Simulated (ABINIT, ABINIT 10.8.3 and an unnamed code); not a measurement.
# Excitons of K2PtC2 (P-3m1): kernels and approximations

Wanted: excitons and ε₂ of K2PtC2 (P-3m1), with cost.

Method: LDA and many-body steps on it, plane waves, in ABINIT 10.8.3 and the unnamed code.

### 1. The structure

The structure is trigonal, space group P-3m1 (No. 164). The conventional cell has a = 5.138 Å, b = 5.138 Å, c = 5.195 Å, α = 90.00°, β = 90.00°, γ = 120.00°. Nearest to K lie 6 C at 3.01 to 3.46 Å and 3 Pt at 3.30 Å. Pt has 4 C at 1.96 to 3.23 Å and 6 K at 3.30 Å nearest. C has 1 C at 1.27 Å and 2 Pt at 1.96 to 3.23 Å and 6 K at 3.01 to 3.46 Å nearest. Farther neighbours are not listed.

The cell and positions are those that the Materials Project relaxed with its own functionals (PBE, PBE+U or r2SCAN), kept fixed. Spin-orbit coupling is left out unless a step names it.

### 2. Empty states on the mesh, 3×3×2 mesh, 88 bands

This step: ABINIT 10.8.3; DFT, LDA, plane waves, norm-conserving pseudopotentials.

The sums over transitions need many empty states on a uniform mesh; this step solves for them.

The input, run.abi:

```
acell 3*1.0 Angstrom
rprim 
  5.138339320813 -0.000000000003 0.000000000000
  -2.569169660404 4.449932385090 0.000000000000
  0.000000000000 0.000000000000 5.194543300000
ntypat 3
znucl 19 78 6
natom 5
typat 1 1 2 3 3
xred 
  0.333333333333 0.666666666667 0.778237730000
  0.666666666667 0.333333333333 0.221762270000
  0.000000000000 0.000000000000 0.500000000000
  0.000000000000 0.000000000000 0.877886530000
  0.000000000000 0.000000000000 0.122113470000
pp_dirpath "pseudos"
pseudos "K.upf, Pt.upf, C.upf"
ecut 37
ngkpt 3 3 2
nshiftk 1
shiftk 0 0 0
kptopt 1
chksymbreak 0
iscf -2
irdden 1
istwfk *1
nband 88
nbdbuf 8
tolwfr 1e-09
nstep 60
prtvol 0
indata_prefix "in"
outdata_prefix "out"
tmpdata_prefix "tmp"
```

Launch:

```sh
$ OMP_NUM_THREADS=1 mpirun -n 4 abinit run.abi > log
```

Numbers of over 12 decimals in the logs are rounded to 6 here.

The program printed:

```text
.Version 10.8.3 of ABINIT. v10.8.2 released Aug 2026.

 Symmetries : space group P-3 m 1 (#164); Bravais hP (primitive hexag.)
[... echo of the input left out ...]
== DATASET  1 ==================================================================
-   mpi_nproc: 4, omp_nthreads: 1 (-1 if OMP is not activated)

--- !DatasetInfo
iteration_state: {dtset: 1, }
dimensions: {natom: 5, nkpt: 6, mband: 88, nsppol: 1, nspinor: 1, nspden: 1, mpw: 8625, }
cutoff_energies: {ecut:  37.0, pawecutdg:  -1.0, }
[...]
1.09723    1.09723    1.13242    1.15208    1.16009    1.16009    1.18823    1.18823
   1.24192    1.25077    1.25077    1.26557    1.26557    1.35156    1.35312    1.37167
 prteigrs : prtvol=0 or 1, do not print more k-points.

== END DATASET(S) ==============================================================
================================================================================

 -outvars: echo values of variables after computation  --------
            nband          88
             nkpt           6
          spgroup         164
 [... the other variables as echoed above ...]

 Calculation completed.
```

Wall time 43 s (4 MPI ranks of Arm Neoverse V2, shared host); peak memory 0.38 GiB.

This step gave:

| Quantity | Value |
| --- | --- |
| gap | 1.142 eV |
| k of the valence top | 0, 0, 0.5 |
| k of the conduction bottom | 0.3333, 0, 0.5 |
| least direct gap | 1.171 eV |
| k points computed | 6 |
| lowest point of the top converged band, above the valence top | 28.53 eV |

On this mesh the gap is 1.142 eV.

The density comes from a self-consistent run that is not shown.

### 3. Screening, 3×3×2 mesh, 80 bands, screening to 98 eV

The RPA dielectric matrix is built and inverted for each q.

This step: RPA screening on LDA, plane waves, norm-conserving pseudopotentials.

run.abi: that of step 2 with these lines changed.

```diff
@@ -23,10 +23,11 @@
 chksymbreak 0
-iscf -2
-irdden 1
 istwfk *1
-nband 88
-nbdbuf 8
-tolwfr 1e-09
-nstep 60
-prtvol 0
+occopt 1
+irdwfk 1
+optdriver 3
+nband 80
+ecuteps 3.6
+inclvkb 2
+awtr 1
+symchi 1
 indata_prefix "in"
```

The program printed:

```text
.Version 10.8.3 of ABINIT. v10.8.2 released Aug 2026.

 Symmetries : space group P-3 m 1 (#164); Bravais hP (primitive hexag.)
[... echo of the input left out ...]
== DATASET  1 ==================================================================
-   mpi_nproc: 4, omp_nthreads: 1 (-1 if OMP is not activated)

--- !DatasetInfo
iteration_state: {dtset: 1, }
dimensions: {natom: 5, nkpt: 6, mband: 80, nsppol: 1, nspinor: 1, nspden: 1, mpw: 8625, }
cutoff_energies: {ecut:  37.0, pawecutdg:  -1.0, }
[...]
--------------------------------------------------------------------------------
[... chi0 elements left out ...]
 For q-point:  0.000010 0.000020 0.000030
  dielectric constant =  28.7097
  dielectric constant without local fields =  35.6690

  Average fulfillment of the sum rule on Im[epsilon] for q-point    1 :     44.31  [%]
[... wings left out ...]
  q-point number  2        q = ( 0.333333, 0.000000, 0.000000) [r.l.u.]
--------------------------------------------------------------------------------
[... chi0 elements left out ...]
  Average fulfillment of the sum rule on Im[epsilon] for q-point    2 :     54.25  [%]

 [... 4 further q-points ...]
```

It took 27 s on 4 MPI ranks; peak memory 1.2 GiB; 1.8 min of CPU time.

Numbers from this step:

```yaml
eps_infinity_with_local_fields_on_this_mesh_along_the_program_s_q_direction: 28.71
the_same_without_local_fields: 35.67
plasma_frequency: 22.60 eV
plane_waves_in_the_screening_matrix: 255
```

Local fields lower ε∞ by 20 %. On a Γ-centred mesh this coarse the value itself is usually too large, while a short band sum pulls it down.

### 4. Self-energy, 3×3×2 mesh, 80 bands, screening to 98 eV

The self-energy is evaluated for the states that the input lists, and the levels follow from it, in one-shot runs by the linearised quasiparticle equation.

This step: G0W0 on LDA, plane waves, norm-conserving pseudopotentials.

run.abi: that of step 3 with these lines changed.

```diff
@@ -26,8 +26,19 @@
 irdwfk 1
-optdriver 3
+optdriver 4
 nband 80
+gwcalctyp 0
+ecutsigx 37
+symsigma 1
+nkptgw 3
+kptgw 
+  0.0000000000 0.0000000000 0.5000000000
+  0.3333333333 0.0000000000 0.5000000000
+  0.0000000000 0.0000000000 0.0000000000
+bdgw 
+  21 24
+  21 24
+  21 24
 ecuteps 3.6
-inclvkb 2
-awtr 1
-symchi 1
+irdscr 1
+ppmodel 1
 indata_prefix "in"
```

The program printed:

```text
.Version 10.8.3 of ABINIT. v10.8.2 released Aug 2026.

 Symmetries : space group P-3 m 1 (#164); Bravais hP (primitive hexag.)
[... echo of the input left out ...]
== DATASET  1 ==================================================================
-   mpi_nproc: 4, omp_nthreads: 1 (-1 if OMP is not activated)

--- !DatasetInfo
iteration_state: {dtset: 1, }
dimensions: {natom: 5, nkpt: 6, mband: 80, nsppol: 1, nspinor: 1, nspden: 1, mpw: 8625, }
cutoff_energies: {ecut:  37.0, pawecutdg:  -1.0, }
[...]
Band     E0 <VxcDFT>   SigX SigC(E0)      Z dSigC/dE  Sig(E)    E-E0       E
[...]
23   7.278  -9.570  -5.253  -3.242   0.820  -0.220  -8.689   0.881   8.159
       24   7.775  -7.757  -3.120  -3.464   0.825  -0.212  -6.790   0.967   8.742

== END DATASET(S) ==============================================================
================================================================================

 -outvars: echo values of variables after computation  --------
           etotal      0.0000000000E+00
            nband          80
             nkpt           6
          spgroup         164
 [... the other variables as echoed above ...]

 Calculation completed.
```

Wall time 9.4 s (4 MPI ranks); peak memory 0.85 GiB; 37 s of CPU time.

Numbers from this step:

```yaml
g0w0_gap_on_the_points_computed: 1.879 eV
starting_gap_on_the_mesh: 1.142 eV
k_of_the_valence_top: 0, 0, 0.5
k_of_the_conduction_bottom: 0.3333, 0, 0.5
least_direct_g0w0_gap_on_the_computed_points: 1.916 eV
```

The gap on the mesh goes from 1.14 eV to 1.88 eV, a correction of +0.74 eV.

The gap opens by 0.737 eV; the next steps shift the empty bands rigidly by 0.737 eV.

### 5. Excitons

Optical absorption needs the electron-hole interaction, solved here in a basis of vertical transitions on the mesh.

This step: Bethe-Salpeter equation on LDA with a scissors shift, plane waves, norm-conserving pseudopotentials.

run.abi: that of step 4 with these lines changed.

```diff
@@ -26,19 +26,17 @@
 irdwfk 1
-optdriver 4
-nband 80
-gwcalctyp 0
-ecutsigx 37
-symsigma 1
-nkptgw 3
-kptgw 
-  0.0000000000 0.0000000000 0.5000000000
-  0.3333333333 0.0000000000 0.5000000000
-  0.0000000000 0.0000000000 0.0000000000
-bdgw 
-  21 24
-  21 24
-  21 24
+optdriver 99
+bs_calctype 1
+mbpt_sciss 0.737 eV
+bs_loband 15
+nband 30
+bs_exchange_term 1
+bs_coulomb_term 11
+bs_coupling 0
+bs_algorithm 1
+bs_freq_mesh 0 8 0.05 eV
+zcut 0.15 eV
 ecuteps 3.6
+ecutwfn 18.5
+inclvkb 2
 irdscr 1
-ppmodel 1
 indata_prefix "in"
```

The program printed:

```text
.Version 10.8.3 of ABINIT. v10.8.2 released Aug 2026.

 Symmetries : space group P-3 m 1 (#164); Bravais hP (primitive hexag.)
[... echo of the input left out ...]
== DATASET  1 ==================================================================
-   mpi_nproc: 4, omp_nthreads: 1 (-1 if OMP is not activated)

--- !DatasetInfo
iteration_state: {dtset: 1, }
dimensions: {natom: 5, nkpt: 6, mband: 30, nsppol: 1, nspinor: 1, nspden: 1, mpw: 3056, }
cutoff_energies: {ecut:  18.5, pawecutdg:  -1.0, }
electrons: {nelect:   4.40000000E+01, charge:   0.00000000E+00, occopt:   1.00000000E+00, tsmear:   1.00000000E-02, }

 Exciton: Calculation of dielectric properties by solving the Bethe-Salpeter equation
 in frequency domain and reciprocal space on a transitions basis set.
 Based on a program developed by L. Reining, V. Olevano, F. Sottile,
 S. Albrecht, and G. Onida. Incorporated in ABINIT by M. Giantomassi.

.Using double precision arithmetic ; gwpc =  8

[... cell and pseudopotentials left out ...]
--------------------------------------------------------------------------------

 ==== K-mesh for the wavefunctions ====
 Number of points in the irreducible wedge :     6
[... list of points left out ...]
 Together with 12 symmetry operations and time-reversal symmetry
 yields    18 points in the full Brillouin Zone.

 ==== Q-mesh for the screening function ====
 Number of points in the irreducible wedge :     6
[... list of points left out ...]
 Together with 12 symmetry operations and time-reversal symmetry
 yields    18 points in the full Brillouin Zone.

 vcoul_init : cutoff-mode = AUXILIARY_FUNCTION
 q-points for optical limit:   1
     1)      0.000010    0.000020    0.000030
 setmesh: FFT mesh size selected  =    24x   24x   27
          total number of points  =        15552

 ==== Fundamental parameters for the solution of the Bethe-Salpeter equation: ====
 Algorithm: Direct diagonalization.
 Dimension of the v, W matrices,  npweps  = 255
 Cutoff for the wavefunctions,    npwwfn  = 3043
 Number of k-points in the IBZ,   nkibz   = 6
 Highest empty band included,     nband   = 30
 === Spin UP ===
 Number of resonant transitions          1152
 Lowest occupied state                   15
 Highest occupied state                  22
 Lowest unoccupied state                 23
 Highest unoccupied state                30
 Minimum frequency [eV]           Emin    =   0.00
 Maximum frequency [eV]           Emax    =   8.00
 Frequency step [eV]              dE      =   0.05
 Lorentzian broadening [eV]       eta     =   0.15
 RPA L0 with KS energies and KS wavefunctions
 Scissors operator energy [eV] =          0.74
 Local fields effects (v term) included
 Excitonic effects (W term) included
 Full W_GG' included
 W is read from an external SCR file
 Resonant-only calculation (Hermitian case)

 Calculating epsilon_Macro(q-->0,w), along the following directions:
 q = (  1.338358  0.000000  0.000000) [r.l.u.]
 q = (  0.000000  1.338358  0.000000) [r.l.u.]
 q = (  0.000000  0.000000  1.562307) [r.l.u.]
 q = (  1.545403 -0.772702  0.000000) [r.l.u.]
 q = ( -0.000000  1.338358  0.000000) [r.l.u.]
 q = (  0.000000  0.000000  1.562307) [r.l.u.]
 Number of electrons calculated from density =   43.9839; Expected =   44.0000
 average of density, n =  0.054875
 r_s =    1.6325
 omega_plasma =   22.5966 [eV]

. Writing resonant excitonic Hamiltonian on file out_BSR; file size=   0.01 [Gb].
 Direct diagonalization of the resonant excitonic Hamiltonian, Matrix size= 1152
. Using LAPACK sequential version.
 Excitonic eigenvalues in eV up to n=   32
   1.25013   1.26500   1.35238   1.43319   1.80426   1.82818   1.85851   1.85886
   1.93813   1.94284   1.96728   1.98234   2.14583   2.15149   2.17283   2.17432
   2.17547   2.17653   2.18843   2.19999   2.54145   2.54686   2.59471   2.60794
   2.62579   2.71037   2.79453   2.80505   2.82894   2.83991   2.88531   2.89448

 First excitonic eigenvalue=    1.25 [eV]
 Last  excitonic eigenvalue=   13.92 [eV]

 GW  direct gap       1.91  0.00 [eV]
 EXC direct gap       1.25  0.00 [eV]
 EXC binding energy   0.66  0.00 [eV]

 Excitonic eigenvalues up to the GW energy gap [eV]
  1 (  1.25  0.00)
  2 (  1.27  0.00)
  3 (  1.35  0.00)
  4 (  1.43  0.00)
  5 (  1.80  0.00)
  6 (  1.83  0.00)
  7 (  1.86  0.00)
  8 (  1.86  0.00)

 Macroscopic dielectric function:
 omega [eV] <KS_RPA_nlf>  <GW_RPA_nlf>  <BSE>
   0.0000  24.7505   0.0000  16.9960   0.0000  22.8159   0.0000
   0.0500  24.7793   0.1832  17.0040   0.0487  22.8381   0.1394
   0.1000  24.8662   0.3696  17.0278   0.0977  22.9049   0.2807
   0.1500  25.0126   0.5628  17.0678   0.1475  23.0174   0.4261
   0.2000  25.2208   0.7665  17.1241   0.1982  23.1769   0.5777
   0.2500  25.4945   0.9850  17.1972   0.2504  23.3857   0.7379
   0.3000  25.8384   1.2233  17.2876   0.3044  23.6466   0.9096
   0.3500  26.2586   1.4877  17.3958   0.3607  23.9634   1.0960
   0.4000  26.7632   1.7857  17.5228   0.4197  24.3409   1.3009
   0.4500  27.3622   2.1272  17.6693   0.4821  24.7850   1.5291

 Writing KS-RPA macroscopic dielectric function without local fields to file: out_RPA_NLF_MDF
 Writing GW-RPA macroscopic dielectric function without local fields to file: out_GW_NLF_MDF
 Writing EXC Macroscopic dielectric function to file: out_EXC_MDF

== END DATASET(S) ==============================================================
================================================================================

 -outvars: echo values of variables after computation  --------
           etotal      0.0000000000E+00
            nband          30
             nkpt           6
          spgroup         164
 [... the other variables as echoed above ...]

 Calculation completed.
```

Run time: 41 s. Hardware: 4 MPI ranks; peak memory 0.46 GiB.

Numbers from this step:

- direct gap of the transition levels: 1.908 eV
- transitions in the window: 1152
- first strong exciton (over a fiftieth of the strongest listed): 1.265 eV
- lowest state: 1.250 eV
- binding of the lowest state below the direct gap: 0.6577 eV
- Coulomb term of one mesh cell: 0.1106 eV

The lowest state lies at 1.250 eV, 0.658 eV under the direct gap.

Lines within 3 meV are set at the lowest of them, and the highest group, which the list may cut short, is left out. Lines of the exciton spectrum (strongest = 100):

```csv
position (eV),lines merged,"oscillator strength, relative"
1.250,1,0.0
1.265,1,12
1.352,1,0.0
1.433,1,100
1.804,1,0.1
1.828,1,13
1.859,2,0.3
1.938,1,0.1
1.943,1,0.1
1.967,1,0.0
1.982,1,0.0
2.146,1,0.0
2.151,1,0.9
```

Mean over the three Cartesian directions of q; broadening 0.15 eV; transition window only. Limits: finite bands, cutoff and mesh; no spin polarisation; d states lean on the start; no spin-orbit coupling; coarse k mesh. The ε₂ by photon energy; read off at these points:

```csv
photon energy (eV),BSE,no electron-hole interaction,"Kohn-Sham, no shift"
0.00,0,0,0
0.20,0.578,0.198,0.767
0.40,1.30,0.420,1.79
0.60,2.42,0.695,3.57
0.80,4.57,1.08,7.74
1.00,10.00,1.66,22.2
1.20,29.1,2.69,58.7
1.40,75.6,4.84,38.1
1.45,77.1,5.75,37.1
1.60,37.2,10.7,21.2
1.80,20.9,33.4,12.1
1.95,12.8,58.6,16.4
2.00,10.4,52.2,19.2
2.15,7.05,38.1,25.7
2.20,6.41,36.7,25.4
2.40,4.90,16.2,9.99
2.60,6.73,12.9,5.51
2.80,7.55,22.2,3.88
2.90,6.36,26.0,4.08
3.00,4.21,20.5,4.87
3.20,3.06,7.93,3.02
3.40,3.64,4.79,2.14
3.60,2.38,3.98,2.80
3.80,1.99,4.84,4.07
4.00,2.59,2.54,4.72
4.20,3.00,2.30,3.27
4.40,4.61,3.25,1.66
4.60,3.42,4.40,1.27
4.80,2.67,4.55,1.44
5.00,3.13,2.52,2.21
5.20,2.56,1.55,4.07
5.40,1.91,1.24,3.92
5.60,2.21,1.71,3.55
5.80,2.93,2.55,2.67
6.00,3.48,4.54,1.90
6.20,2.98,3.68,1.99
6.40,2.15,3.34,2.23
6.60,1.71,2.35,1.87
6.80,2.42,2.00,1.65
7.00,2.44,1.99,1.62
7.20,2.24,2.13,1.61
7.40,2.25,1.79,1.37
7.60,1.89,1.68,1.77
7.80,2.82,1.65,2.92
```

### 6. Triplet (no exchange term)

run.abi: that of step 5 with these lines changed.

```diff
@@ -29,5 +29,5 @@
 mbpt_sciss 0.737 eV
-bs_loband 15
-nband 30
-bs_exchange_term 1
+bs_loband 16
+nband 25
+bs_exchange_term 0
 bs_coulomb_term 11
@@ -35,3 +35,3 @@
 bs_algorithm 1
-bs_freq_mesh 0 8 0.05 eV
+bs_freq_mesh 0 6 0.05 eV
 zcut 0.15 eV
```

The program printed:

```text
.Version 10.8.3 of ABINIT. v10.8.2 released Aug 2026.

 Symmetries : space group P-3 m 1 (#164); Bravais hP (primitive hexag.)
[... echo of the input left out ...]
== DATASET  1 ==================================================================
-   mpi_nproc: 4, omp_nthreads: 1 (-1 if OMP is not activated)

--- !DatasetInfo
iteration_state: {dtset: 1, }
dimensions: {natom: 5, nkpt: 6, mband: 25, nsppol: 1, nspinor: 1, nspden: 1, mpw: 3056, }
cutoff_energies: {ecut:  18.5, pawecutdg:  -1.0, }
electrons: {nelect:   4.40000000E+01, charge:   0.00000000E+00, occopt:   1.00000000E+00, tsmear:   1.00000000E-02, }

 Exciton: Calculation of dielectric properties by solving the Bethe-Salpeter equation
 in frequency domain and reciprocal space on a transitions basis set.
 Based on a program developed by L. Reining, V. Olevano, F. Sottile,
 S. Albrecht, and G. Onida. Incorporated in ABINIT by M. Giantomassi.

.Using double precision arithmetic ; gwpc =  8

[... cell and pseudopotentials left out ...]
--------------------------------------------------------------------------------

 ==== K-mesh for the wavefunctions ====
 Number of points in the irreducible wedge :     6
[... list of points left out ...]
 Together with 12 symmetry operations and time-reversal symmetry
 yields    18 points in the full Brillouin Zone.

 ==== Q-mesh for the screening function ====
 Number of points in the irreducible wedge :     6
[... list of points left out ...]
 Together with 12 symmetry operations and time-reversal symmetry
 yields    18 points in the full Brillouin Zone.

 vcoul_init : cutoff-mode = AUXILIARY_FUNCTION
 q-points for optical limit:   1
     1)      0.000010    0.000020    0.000030
 setmesh: FFT mesh size selected  =    24x   24x   27
[...]
average of density, n =  0.054875
 r_s =    1.6325
 omega_plasma =   22.5966 [eV]

. Writing resonant excitonic Hamiltonian on file out_BSR; file size=   0.00 [Gb].
 Direct diagonalization of the resonant excitonic Hamiltonian, Matrix size= 378
. Using LAPACK sequential version.
 Excitonic eigenvalues in eV up to n=   32
   1.12722   1.22229   1.25585   1.35285   1.80357   1.81573   1.86256   1.86303
   1.93870   1.94292   1.96750   1.98153   2.14262   2.14604   2.16702   2.17021
   2.17131   2.17440   2.18743   2.19191   2.45358   2.47123   2.51539   2.54333
   2.56563   2.58243   2.60246   2.61180   2.80334   2.83722   2.88628   2.88985

 First excitonic eigenvalue=    1.13 [eV]
 Last  excitonic eigenvalue=    9.18 [eV]

 GW  direct gap       1.91  0.00 [eV]
 EXC direct gap       1.13  0.00 [eV]
 EXC binding energy   0.78  0.00 [eV]

 Excitonic eigenvalues up to the GW energy gap [eV]
  1 (  1.13  0.00)
  2 (  1.22  0.00)
  3 (  1.26  0.00)
[...]
7 (  1.86  0.00)
  8 (  1.86  0.00)

 Macroscopic dielectric function:
 omega [eV] <KS_RPA_nlf>  <GW_RPA_nlf>  <BSE>
   0.0000  24.0207   0.0000  16.3397   0.0000  28.2348   0.0000
   0.0500  24.0495   0.1829  16.3476   0.0485  28.2790   0.2846
   0.1000  24.1362   0.3691  16.3714   0.0974  28.4123   0.5754
[...]
0.4000  26.0306   1.7835  16.8645   0.4182  31.3740   2.8957
   0.4500  26.6287   2.1248  17.0105   0.4803  32.3279   3.4936

 Writing KS-RPA macroscopic dielectric function without local fields to file: out_RPA_NLF_MDF
 Writing GW-RPA macroscopic dielectric function without local fields to file: out_GW_NLF_MDF
 Writing EXC Macroscopic dielectric function to file: out_EXC_MDF

== END DATASET(S) ==============================================================
================================================================================

 -outvars: echo values of variables after computation  --------
           etotal      0.0000000000E+00
            nband          25
             nkpt           6
          spgroup         164
 [... the other variables as echoed above ...]

 Calculation completed.
```

Run time: 8.2 s. Hardware: 4 MPI ranks; peak memory 0.5 GiB.

The lowest triplet lies at 1.127 eV; without spin-orbit coupling triplets are dark, so no spectrum is read.

(Continued in part 2 of 3.)

[Paths, hosts, dates, memory and timing lines, banners, echoed tables and standing remarks are left out of the program output.]

[Logs are printed without paths, hosts, clocks, repeated set-up lines and the standing remarks that a program may print on its own settings, such as how far it seeks lower states.]

[Runs of the session that timed out or met a known fault of the program may be left out.]

[Hosts, paths, dates, database ids (printed as entryN), source tags and the programs' standing remarks are cut or masked in the printed files.]

[G0W0 gaps are taken among the corrected bands and points alone; a level outside them can change the order at an edge.]

[Where the unnamed code stands beside ABINIT at settings called matched, ABINIT's density can come from a denser mesh and the files from another edition; pairs whose starting gaps differed by over 0.03 eV were left out, so agreement reads better than it is.]
